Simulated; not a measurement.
# Electronic dielectric constant of dense Cmc2₁ B₂O₃, scaled by density from the P3₁21 form

I have a computed electronic dielectric constant for the P3₁21 form of B₂O₃ and want the one for the denser Cmc2₁ form. If density were all that mattered, the two cell volumes would give the refractive index of the dense form without another response calculation. I do have that second calculation, so I can test the shortcut.

## Three ways to scale

I treat each formula unit as one polarisable object of polarisability α in a volume V. In Gaussian units

P = (α/V) E_loc, E_loc = E + bP

The first approximation is to put all the chemistry into one scalar α. Both crystals are anisotropic, so I use the mean of the principal dielectric constants. Eliminating E_loc, with εE = E + 4πP, gives

ε − 1 = (4πα/V) / (1 − bα/V)

The second approximation is the choice of b. Lorentz's value for cubic surroundings, b = 4π/3, gives

(ε − 1)/(ε + 2) = 4πα/(3V)

With no local field, b = 0, I get the Drude form:

ε − 1 = 4πα/V

The third approximation is to carry α unchanged from one form to the other. Then V(ε − 1)/(ε + 2) is constant in the Lorentz-Lorenz rule and V(ε − 1) in the Drude form. The Gladstone-Dale rule, which is empirical, keeps V(n − 1) constant, with n = √ε.

To first order in ε − 1 the three rules agree, and all make ε rise on compression. Here ε − 1 is not small, so I expect them to spread.

| quantity | symbol | value | unit | origin |
| --- | --- | --- | --- | --- |
| volume per formula unit, known form | V_1 | 45.26 | Å³ | from the cell |
| electronic dielectric constant there, mean of the principal values (field response with local fields) | ε_1 | 2.894 | – | computed [1] |
| volume per formula unit, this form | V_2 | 37.31 | Å³ | from the cell |
| computed constant at the second volume, used only to infer the change of polarisability | ε_2 | 3.032 | – | computed [1] |
| origin of the two cells | cells | measured (diffraction); relaxed in the database | – | structures |

[1] Computed: unnamed code, dielectric response by perturbation theory, LDA, plane waves, PAW; PAW set soft_1.

Both constants come from the same LDA response method, with local fields included. The starting structures were taken from the Crystallography Open Database and the Materials Project. The P3₁21 cell is a measured one; the Cmc2₁ cell was relaxed in the database.

## Predictions for the dense form

The density ratio is

ρ₂/ρ₁ = V₁/V₂ = 45.26 Å³ / 37.31 Å³ = 1.213

For Lorentz-Lorenz I scale the Clausius-Mossotti factor x = (ε − 1)/(ε + 2) with the density and then solve for ε:

x₁ = (2.894 − 1)/(2.894 + 2) = 0.3870

x₂ = 0.3870 × 1.213 = 0.4694

ε_LL = (1 + 2 × 0.4694)/(1 − 0.4694) = 3.654

The Drude form scales ε − 1 directly:

ε_D = 1 + (2.894 − 1) × 1.213 = 3.297

Gladstone-Dale scales n − 1:

ε_GD = [1 + (√2.894 − 1) × 1.213]² = (1 + 0.8505)² = 3.424

## What the second calculation says about α

Now I drop the assumption of a fixed α and use the computed ε₂ to infer it, keeping the Lorentz field:

α₁ = 3 × 45.26 Å³ × 0.3870/(4π) = 4.182 Å³

α₂ = [3 × 37.31 Å³/(4π)] × (3.032 − 1)/(3.032 + 2) = 3.597 Å³

If α varies as V^Λ, then

Λ = ln(α₂/α₁)/ln(V₂/V₁) = ln(3.597/4.182)/ln(37.31/45.26) = (−0.1507)/(−0.1932) = 0.78

A fixed dipole would have Λ = 0. At Λ = 1, α/V stays constant and ε does not change at all. This exponent is fitted to ε₂, so it describes the discrepancy and cannot serve as a prediction of ε₂.

| step | symbol | value | unit |
| --- | --- | --- | --- |
| ratio of densities | ρ_2/ρ_1 | 1.213 | – |
| Clausius-Mossotti factor at the first volume | x_1 | 0.3870 | – |
| scaled factor | x_2 | 0.4694 | – |
| Lorentz-Lorenz prediction | ε_LL | 3.654 | – |
| Drude-form prediction | ε_D | 3.297 | – |
| Gladstone-Dale prediction | ε_GD | 3.424 | – |
| polarisability at the first volume | α_1 | 4.182 | Å³ |
| polarisability implied at the second volume | α_2 | 3.597 | Å³ |
| exponent of the polarisability | Λ | 0.78 | – |

| quantity | by hand | reference | unit | hand value less reference |
| --- | --- | --- | --- | --- |
| Lorentz-Lorenz, against the calculation at the second volume | 3.654 | 3.032 (a) | – | +0.622 (+21 %) |
| Drude form, against the calculation at the second volume | 3.297 | 3.032 (a) | – | +0.27 (+8.7 %) |
| Gladstone-Dale, against the calculation at the second volume | 3.424 | 3.032 (a) | – | +0.392 (+12.9 %) |

(a) Full calculation, as in [1].

## Reading the miss

All three rules get the direction right and the size wrong. The percentages flatter them, because most of ε was already in the input. The computed constant rises by only 0.138 between the forms, while the Drude form predicts a rise of 0.403 and Lorentz-Lorenz one of 0.760. Simply leaving ε at its old value would have been closer than any of the rules.

The Drude form comes nearest, but that does not show that local fields are absent. It leaves out an enhancement that would raise ε and also a loss of polarisability that lowers it. The loss is needed with either field: α must fall by about 14 % with the Lorentz field and by about 12 % with none. In Penn's picture, where ε − 1 ∝ 1/(V E_P²), the second figure means an average gap E_P about 6 % wider in the dense form. The full calculations agree on the direction: their smallest gap, which is a different quantity from E_P, is about a third wider there.

The likely cause is the change of bonding. Boron has three oxygen neighbours in the P3₁21 form and four in the Cmc2₁ form, where most of the oxygens in turn bind three borons instead of two. I argue that the extra neighbours hold the oxygen electrons more tightly. It is not a matter of shorter bonds, since B–O bonds in tetrahedra are on average longer than those in triangles. So Λ = 0.78 belongs to this change of structure, and I would not use it for squeezing either form by itself.

Errors of the reference are too small to rescue the rules. LDA gaps are too small and the constants usually too large, but much of that is common to both forms. An error of 1 % in ε₂ alone would move Λ by about 0.05; bringing Λ to zero would take an error of about 20 %.

My answer for the dense form is therefore that the rules give 3.3 to 3.7, and that this range is too high. I would trust them for small density changes at fixed coordination, not across this transition.

## Next calculation

Next I would compute the response of the P3₁21 form compressed to 37.31 Å³ per formula unit, with the atoms relaxed and boron kept threefold coordinated. That would separate density from bonding. I expect a constant above 3.032 and a Λ below 0.78, though this is conjecture. A hybrid functional would open the gaps and lower both constants, and the predictions would come down with ε₁, so I expect the overshoot to remain.

Measured cost of this study's runs, whether or not they are used above (dielectric response, LDA, B2O3, cutoff 420 eV), all on 1 × NVIDIA H100 80GB HBM3 (shared by up to 6 runs) with 3 threads of AMD EPYC 7R13 (Zen 3), shared host:

| atoms | k-mesh | wall time |
| --- | --- | --- |
| 15 | 6×6×4 | 36 s |
| 10 | 6×6×6 | 32 s |
